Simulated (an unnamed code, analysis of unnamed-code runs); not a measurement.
## V_C in SiC (F-43m): charge-transition levels and formation energies

Wanted: the transition levels of a vacancy in SiC (F-43m), from a cell of 54 host atoms with 1 C taken out.

Calculated with the unnamed code; place-levels on PBE runs: charge-transition levels and formation energies with image-charge correction and potential alignment at the atomic sites; PAW set soft_1.

Experimental background.

“Insight into the structural, elastic and electronic properties of a new orthorhombic 6O-SiC polytype” (2020, pmc:7200658) quotes from earlier work for SiC, cubic 3C zincblende (literature value): band gap (indirect gap) 2.4 eV [literature value; measurement temperature and method not stated].

**1. Set-up**

The cell holds 53 atoms: 27 Si and 26 C. Its edges and angles: a = 9.290 Å, b = 9.290 Å, c = 9.290 Å, α = 60.0°, β = 60.0°, γ = 60.0°. It derives from SiC (space group F-43m). Nearest the centre at fractional (0.417, 0.417, 0.417): Si32 at 1.90 Å, Si28 at 1.90 Å, Si27 at 1.90 Å, Si44 at 1.90 Å, C24 at 3.10 Å, C16 at 3.10 Å, C10 at 3.10 Å, C12 at 3.10 Å.

The host's dielectric constants go in as inputs: 7.06 for the electrons alone, 10.43 with the ions, computed on the host (DFPT, PBEsol, on the r2SCAN cell), and a cell off the functional's own equilibrium shifts the ionic part.

The cell's shortest repeat is 9.3 Å.

**2. What was run first**

Levels follow from differences of total energies between charge states, each relaxed by itself.

Random displacements of about 0.05 Å break the site symmetry at the start, so that the relaxation can reach a distorted minimum if there is one. Forces are taken at the zone centre alone. The cell holds 1 electron fewer than the neutral one, with a uniform background that keeps it neutral on the whole. The electron count is odd, so at least one spin is unpaired; this run locks the moment at 1 μB.

The sampling was tested on the host first: at the k-points planned (1x1x1 Gamma-centred) its energy lies 0.250 eV an atom from the dense-mesh value, so the final energies take a denser sampling.

One of the inputs; charge, spin and start change from state to state.

qp1_M1.relax_smeared/input.yaml

```yaml
crystal:
  lattice:
    - [0.0, 6.56908479, 6.56908479]
    - [6.56908479, 0.0, 6.56908479]
    - [6.56908479, 6.56908479, 0.0]
  atoms:
    - { symbol: Si, position: [0.0, 0.0, 0.0] }
    - { symbol: C, position: [0.08333333, 0.08333333, 0.08333333] }
[... 7 atom lines left out ...]
    - { symbol: C, position: [0.08333333, 0.41666667, 0.41666667] }
[... 1 atom line left out ...]
    - { symbol: C, position: [0.08333333, 0.41666667, 0.75] }
[... 2 atom lines left out ...]
    - { symbol: Si, position: [0.0, 0.66666667, 0.33333333] }
    - { symbol: C, position: [0.08333333, 0.75, 0.41666667] }
[... 5 atom lines left out ...]
    - { symbol: C, position: [0.41666667, 0.08333333, 0.41666667] }
[... 1 atom line left out ...]
    - { symbol: C, position: [0.41666667, 0.08333333, 0.75] }
[... 1 atom line left out ...]
    - { symbol: C, position: [0.41666667, 0.41666667, 0.08333333] }
    - { symbol: Si, position: [0.33333333, 0.33333333, 0.33333333] }
    - { symbol: Si, position: [0.33333333, 0.33333333, 0.66666667] }
    - { symbol: C, position: [0.41666667, 0.41666667, 0.75] }
[... 1 atom line left out ...]
    - { symbol: C, position: [0.41666667, 0.75, 0.08333333] }
    - { symbol: Si, position: [0.33333333, 0.66666667, 0.33333333] }
    - { symbol: C, position: [0.41666667, 0.75, 0.41666667] }
[... 4 atom lines left out ...]
    - { symbol: Si, position: [0.66666667, 0.0, 0.33333333] }
    - { symbol: C, position: [0.75, 0.08333333, 0.41666667] }
    - { symbol: Si, position: [0.66666667, 0.0, 0.66666667] }
[... 1 atom line left out ...]
    - { symbol: Si, position: [0.66666667, 0.33333333, 0.0] }
    - { symbol: C, position: [0.75, 0.41666667, 0.08333333] }
    - { symbol: Si, position: [0.66666667, 0.33333333, 0.33333333] }
    - { symbol: C, position: [0.75, 0.41666667, 0.41666667] }
[... 7 atom lines left out ...]
    - { symbol: C, position: [0.75, 0.75, 0.75] }
  host:
    repeats: [3, 3, 3]
    atoms:
      - { symbol: Si, position: [0.0, 0.0, 0.0] }
      - { symbol: C, position: [0.25, 0.25, 0.25] }
total_charge: 1
basis:
  ecutwfc: 420
  xc_grid: 2
hamiltonian:
  xc: pbe
  pseudopotentials: { kind: paw, paw: { folder: soft_1 } }
kpoints:
  mp_grid: { grid: [1, 1, 1] }
magnetization:
  spin_polarized: true
  initial_magnetization: 1
  spin_locking: { lock_magnetization: hard }
scf:
  occupations: { method: fermi_dirac, width: 0.01 }
  max_iter: 100
output:
  forces: true
  charged_corrections:
    epsilon: 7.06
    static_epsilon: 10.43
    defect_position: [0.416667, 0.416667, 0.416667]
relax:
  f_tol: 0.01
  max_steps: 80
  random_displacement: { amplitude: 0.05, seed: 212 }
checkpoint:
  write: "../qp1_M1.relax_smeared.run"
  compress: false
  write_wavefunctions: true
  write_every: 100000
```

Launch:

```console
dft run input.yaml --threads 4 --pin off --max-ram 7536MiB --backend cpu --events-out ev --progress --plain --runs-dir out
```

The relaxed structure is kept and the sampling changed to a 2×2×2 shifted mesh.

The run of this state that the levels use, under PBE:

qp1_M1.point/input.yaml

```yaml
crystal:
  checkpoint: "../qp1_M1.relax_smeared.run"
  host: checkpoint
total_charge: 1
basis:
  ecutwfc: 420
  xc_grid: 2
hamiltonian:
  xc: pbe
  pseudopotentials: { kind: paw, paw: { folder: soft_1 } }
kpoints:
  mp_grid: { grid: [2, 2, 2], shift: [0.5, 0.5, 0.5] }
magnetization:
  spin_polarized: true
  initial_magnetization: 1
  spin_locking: { lock_magnetization: hard }
scf:
  occupations: { method: fermi_dirac, width: 0.01 }
  max_iter: 100
output:
  forces: true
  eigenvalues: true
  charged_corrections:
    epsilon: 7.06
    static_epsilon: 10.43
    defect_position: [0.416667, 0.416667, 0.416667]
  eigenstates: { localisation: true }
  populations: true
  efg: {}
checkpoint:
  read: "../qp1_M1.relax_smeared.run"
  write: "../qp1_M1.point.run"
  compress: false
  write_wavefunctions: false
  write_every: 100000
```

Relaxations under PBE at the zone centre alone; times on 4 threads of Arm Neoverse V2, shared host:

```tsv
charge	moment (μB)	occupations	outcome	steps	largest displacement against the far atoms (Å)	time
0	0	fermi-dirac	converged	13	0.28	21 s
0	2	fermi-dirac	converged	18	0.14	68 s
+1	1	fermi-dirac	converged	9	0.10	41 s
+2	0	fermi-dirac	converged	6	0.14	9.9 s
+2	2	fermi-dirac	converged	9	0.10	42 s
```

Single points under PBE at a 2×2×2 shifted mesh; times on 4 threads of Arm Neoverse V2, shared host:

```tsv
charge	moment (μB)	occupations	outcome	time
0	0	fermi-dirac	converged	24 s
0	2	fermi-dirac	converged	64 s
+1	1	fermi-dirac	converged	54 s
+2	0	fermi-dirac	converged	10 s
+2	2	fermi-dirac	converged	65 s
```

Distances (Å) from the ideal centre to the nearest atoms after relaxation with PBE:

```tsv
charge	moment (μB)	1.	2.	3.	4.	5.	6.
0	0	Si 1.82	Si 1.82	Si 1.96	Si 1.96	C 3.00	C 3.01
0	2	Si 1.80	Si 1.91	Si 1.91	Si 1.99	C 3.04	C 3.04
+1	1	Si 1.96	Si 1.97	Si 1.97	Si 1.98	C 3.05	C 3.05
+2	0	Si 2.04	Si 2.04	Si 2.04	Si 2.05	C 3.09	C 3.09
+2	2	Si 1.95	Si 1.95	Si 1.96	Si 1.97	C 3.05	C 3.05
```

**3. Placing the levels, PBE**

A charged cell interacts with its images and the background, and its potential has another zero than the host's. place-levels removes the first by a point-charge model, screened by the static dielectric constant since the ions have relaxed around the charge, and the second by comparing potentials at atoms far from the defect.

The host is a run of the defect-free crystal in the same cutoffs, grids and k-points, so that basis and sampling errors cancel in part in the differences. Its band edges come from a run of the primitive cell that searches the zone for them. Chemical potentials are energies per atom of C (diamond), run with the same functional and cutoff. Carbon is taken as diamond, which semilocal functionals can put about 0.1 eV an atom over graphite.

levels.point.yaml

```yaml
host:
  run: host.point.run
  levels_from: { run: edges.point.run }
states: [q0.point.run, q0_M2.point.run, qp1_M1.point.run, qp2.point.run, qp2_M2.point.run]
geometry_from:
  q0.point.run: q0.relax_smeared.run
  q0_M2.point.run: q0_M2.relax_smeared.run
  qp1_M1.point.run: qp1_M1.relax_smeared.run
  qp2.point.run: qp2.relax_smeared.run
  qp2_M2.point.run: qp2_M2.relax_smeared.run
chemical_potentials:
  C:
    energy: -250.80737
    dataset: "<sha256 of the dataset>"
epsilon: 7.06
static_epsilon: 10.43
vertical:
  - { from: qp1_M1.point.run, to: qp1_M1.point_neutral.run }
  - { from: qp2.point.run, to: qp2.point_neutral.run }
  - { from: qp2_M2.point.run, to: qp2_M2.point_neutral.run }
```

Launch:

```console
dft place-levels levels.point.yaml -- --threads 4 --pin off --max-ram 7536MiB
```

Numbers of over 12 decimals in the logs are rounded to 6 here.

What it wrote:

```text
[... repeated set-up lines and file paths are left out, and long positions are rounded to six places ...]
(+2/+1) 1.042 eV above the valence edge, 0.331 eV under the conduction edge
(+1/0) 1.562 eV above the valence edge, in the conduction band
formation energy of charge +2: +2.066 eV with the Fermi level at the valence edge
formation energy of charge +1: +3.109 eV with the Fermi level at the valence edge
formation energy of charge 0: +4.671 eV with the Fermi level at the valence edge
vertical +1 to 0: no energy, since no alignment is typed
  the change from vertical[0].from (qp1_M1.point.run) to vertical[0].to (qp1_M1.point_neutral.run): by its spins about the atoms it stands at 0.373 0.379 0.379, with an rms radius of about 3.1 Å (1.7 1.8 1.8 Å across the planes of the cell's vectors); [...]
vertical +2 to 0: no energy, since no alignment is typed
  the change from vertical[1].from (qp2.point.run) to vertical[1].to (qp2.point_neutral.run): by its potential at epsilon 7.06 it stands at 0.395 0.394 0.395, with an rms radius of about 3.1 Å (1.8 1.8 1.8 Å across the planes of the cell's vectors); [...]
vertical +2 to 0: no energy, since no alignment is typed
  the change from vertical[2].from (qp2_M2.point.run) to vertical[2].to (qp2_M2.point_neutral.run): by its potential at epsilon 7.06 it stands at 0.408 0.421 0.419, with an rms radius of about 4.5 Å (2.4 2.6 2.7 Å across the planes of the cell's vectors); [...]
  edges by pbe of host.levels_from (edges.point.run), its mesh sampled to repeats of 34.06 Å (the valence edge +0.095 eV and the conduction edge -0.467 eV from those of the host's own run), gap 1.373 eV; the host is sampled to repeats of 18.58 Å
  the defect's cells are sampled to repeats of 18.58 Å, like sampling
  charge +2: -23719.1208 eV with its correction of +0.399 eV, at epsilon 10.43, aligned at sites: -0.2823 eV, mean over 19 atomic sites at or beyond 4.65 Å from the defect at [0.4167, 0.4167, 0.4167], with +0.000000 for the charge's moments and without [...]
  charge +1: -23708.7811 eV with its correction of +0.016 eV, at epsilon 10.43, aligned at sites: -0.2248 eV, mean over 19 atomic sites at or beyond 4.65 Å from the defect at [0.4167, 0.4167, 0.4167], with +0.000000 for the charge's moments and without [...]
  states[2] (qp1_M1.point.run): levels filled in part (TS 0.003 eV): its energy is of no whole electron's
  charge 0: +0.000 eV for its dipole among its images, +0.000 omitted
  charge +2: states[4] (qp2_M2.point.run) stands 1.761 eV higher, with a moment of 2.00 μB against 0.00
  states[4] (qp2_M2.point.run): levels filled in part (TS 0.002 eV): its energy is of no whole electron's
  charge 0: states[1] (q0_M2.point.run) stands 0.093 eV higher, with a moment of 2.00 μB against 0.00
  of states[3] (qp2.point.run): it parts from the run at its places by a charge that spreads by about 1.8 Å along one vector (1.3 Å or more is wide), by its potential at epsilon 7.06, taken for that of held ions (one typed too small widens it), where the cell [...]
  of states[2] (qp1_M1.point.run): how wide its charge is, is not read beside other atoms or cores, and a band state would take no correction. [...]
  of states[4] (qp2_M2.point.run): how wide its charge is, is not read beside other atoms or cores, and a band state would take no correction. [...]
  of states[1] (q0_M2.point.run): its moments are held at its close (magnetization.spin_locking), by a field of 0.087 eV a Bohr magneton, and its energy and levels are of the state that this holds: a run that lets them go can end lower
  vertical[0].from (qp1_M1.point.run): levels filled in part (TS 0.003 eV): its energy is of no whole electron's
  of vertical[0].from (qp1_M1.point.run): its moments are held at its close (magnetization.spin_locking), by a field of 0.121 eV a Bohr magneton, and its energy and levels are of the state that this holds: a run that lets them go can end lower; [...]
  of vertical[1].from (qp2.point.run): it parts from the run at its places by a charge that spreads by about 1.8 Å along one vector (1.3 Å or more is wide), by its potential at epsilon 7.06, taken for that of held ions (one typed too small widens it), where [...]
  vertical[1].to (qp2.point_neutral.run): levels filled in part (TS 0.010 eV): its energy is of no whole electron's
  vertical[2].from (qp2_M2.point.run): levels filled in part (TS 0.002 eV): its energy is of no whole electron's
  of vertical[2].from (qp2_M2.point.run): its sublattices stand up to 0.0060 Å off the host's, which by the two runs' forces adds about +0.02 eV to its energy against the host's, and moves the band edges: relax the crystal first, and build the cells on it; [...]
  vertical[2].to (qp2_M2.point_neutral.run): levels filled in part (TS 0.001 eV): its energy is of no whole electron's
```

The job ended after 0.4 s (4 threads of Arm Neoverse V2, shared host).

Levels between the charges placed, in eV above the valence top:

```tsv
	gap (eV)	(+2/+1)	(+1/0)
PBE	1.37	1.04	1.56
```

Corrections by state:

```tsv
charge	moment (μB)	image terms and alignment (eV)	band filling (eV)	ε used	over the lowest of its charge, as the program ranks them, band filling apart (eV)
+2	0.0	0.399	-	10.43	0.000
+1	1.0	0.016	-	10.43	0.000
0	0.0	0.000	-	-	0.000
+2	2.0	0.284	-	10.43	1.761
0	2.0	0.000	-	-	0.093
```

The charged structures listed were also run neutral, and place-levels reads from each pair, by the potential or the spins, how wide the charge is by which they differ; that can be the carrier of either run.

```tsv
charge	rms radius (Å)	spread where it is widest against the cell (Å)	wide from (Å)	reading
+2	3.1	1.77	1.31	wide
+1	3.1	1.84	1.31	wide
```

The neutral runs of these pairs need not share the spin of the lowest neutral state, and very wide values only mean spread over the cell.

From the program's caveats on the states, each cut to its opening words:

- charge +2: it parts from the run at its places by a charge that spreads by about 1.8 Å along one vector (1.3 Å or more is wide), by its potential at epsilon 7.06, taken [...]
- charge +2: its alignment with the host at atomic sites is doubtful: the mean over the far sites moves by -0.2418 eV from their farther parts to their nearer, more than [...]
- charge +1 (1 μB), +2 (2 μB): how wide its charge is, is not read beside other atoms or cores, and a band state would take no correction
- charge +1 (1 μB): its alignment with the host at atomic sites is doubtful: the mean over the far sites moves by -0.1304 eV from their farther parts to their nearer, more than [...]
- charge +1 (1 μB): the host's ions (past the first shell or, of a walk that freed a part, those that it held) aren't shown at rest: they stand up to 0.044 Å off their sites, 0.62 [...]
- charge +1 (1 μB): its moments are held at its close (magnetization.spin_locking), by a field of 0.121 eV a Bohr magneton, and its energy and levels are of the state that this [...]
- charge +2 (2 μB): the host's ions (past the first shell or, of a walk that freed a part, those that it held) aren't shown at rest: they stand up to 0.050 Å off their sites, 0.18 [...]
- charge +2 (2 μB): its sublattices stand up to 0.0060 Å off the host's, which by the two runs' forces adds about +0.02 eV to its energy against the host's, and moves the band [...]
- charge +2 (2 μB): its moments are held at its close (magnetization.spin_locking), by a field of 1.040 eV a Bohr magneton, and its energy and levels are of the state that this [...]
- charge 0 (2 μB): its moments are held at its close (magnetization.spin_locking), by a field of 0.087 eV a Bohr magneton, and its energy and levels are of the state that this [...]

The host's formation energy from the elements is -0.272 eV per atom; it sets how far the chemical potentials can move.

Limit set by the element alone; other compounds of these elements are not counted. Chemical potentials from the elements' reference states: C 0.00 eV, Si -0.54 eV. Formation energy by charge state (C-rich; gap 1.37 eV):

```tsv
charge	at valence top (eV)	at conduction bottom (eV)	correction included (eV)
+2	2.07	4.81	0.40
+1	3.11	4.48	0.02
0	4.67	4.67	0.00
```

| Fermi level (eV) | lowest formation energy (eV) |
| --- | --- |
| 0.00 | 2.07 |
| 0.12 | 2.32 |
| 0.25 | 2.57 |
| 0.37 | 2.81 |
| 0.50 | 3.06 |
| 0.62 | 3.31 |
| 0.75 | 3.57 |
| 0.87 | 3.81 |
| 1.00 | 4.06 |
| 1.12 | 4.23 |
| 1.25 | 4.36 |
| 1.37 | 4.48 |

Limit set by the element alone; other compounds of these elements are not counted. Chemical potentials from the elements' reference states: Si 0.00 eV, C -0.54 eV. Formation energy by charge state (Si-rich; gap 1.37 eV):

```tsv
charge	at valence top (eV)	at conduction bottom (eV)	correction included (eV)
+2	1.52	4.27	0.40
+1	2.56	3.94	0.02
0	4.13	4.13	0.00
```

Fermi level (eV), lowest formation energy (eV) and a bar from the least value:
```
     0.00       1.52 
     0.12       1.77 ###
     0.25       2.02 ######
     0.37       2.27 #########
     0.50       2.52 ############
     0.62       2.77 ###############
     0.75       3.02 ###################
     0.87       3.27 ######################
     1.00       3.52 #########################
     1.12       3.69 ###########################
     1.25       3.81 ############################
     1.37       3.94 ##############################
```

**4. Results**

```yaml
gap_of_the_host: 1.37 eV (PBE)
level_plus_2_plus_1: 1.04 eV above the valence top
level_plus_1_over_0: 1.56 eV above the valence top, past the conduction bottom
lowest_of_the_charges_placed_just_above_the_valence_top_0p02_ev: +2
lowest_of_the_charges_placed_just_below_the_conduction_bottom_0p02_ev: +1
lowest_formation_energy_at_mid_gap_of_the_charges_run_c_rich: 3.44 eV
lowest_formation_energy_at_mid_gap_of_the_charges_run_si_rich: 2.89 eV
standing_of_these_levels: doubtful, see below
```

**Reading.** Of the charges placed (0, +1 and +2), the lowest changes at 1.04 eV (+2/+1) above the valence top, in a gap of 1.37 eV. A neutral run at a charged structure lies 0.10 eV below the neutral state placed. Unless it holds a band carrier, charge 0 isn't at its lowest here, and with that energy the steps would read (+1/0) 1.47 eV, which can change which charges are lowest. (+2/+1) lies nearer to a band edge than the share of the finite-size correction in it (0.38 eV), and that correction holds for a localised charge alone. Charges above +2 and below 0 were not placed, so these runs say nothing of levels that involve them. States placed: +2 at 0 μB and 2 μB; +1 at 1 μB; 0 at 0 μB and 2 μB. Other spin states or structures, where not listed, weren't placed. The program doubts the alignment of potentials for at least one state, a sign that the cell is small. Limits: PBE makes the gap too small and tends to spread out bound carriers; force components of up to 0.74 eV/Å remain in a run at the final settings.

Comparison with the measured values:

| quantity | measured | PBE |
| --- | --- | --- |
| band gap (least gap of the host) (eV) | 2.4 | 1.37 (-1.03 eV) |

Measured values from pmc:7200658 (2020).

**Verdict.** The band gap is off by -1.03 eV: a clear miss. Local and semilocal functionals usually give gaps below the measured ones. Zero-point and thermal motion shift the measured gap.

[Logs are printed without paths, hosts, clocks, repeated set-up lines and the standing remarks that a program may print on its own settings, such as how far it seeks lower states.]

[Hosts, paths, dates, database ids (printed as entryN), source tags and the programs' standing remarks are cut or masked in the printed files.]

[Where a table of states has a column of steps, it counts the stored structures, which are thinned; the runs took as many ionic steps or more.]

[A defect's name tells the site on which it was built; relaxed atoms can leave that site.]

[For some hosts the program warned that the k-mesh of the response run may be too coarse for force constants and the static dielectric constant; such warnings are not shown here.]
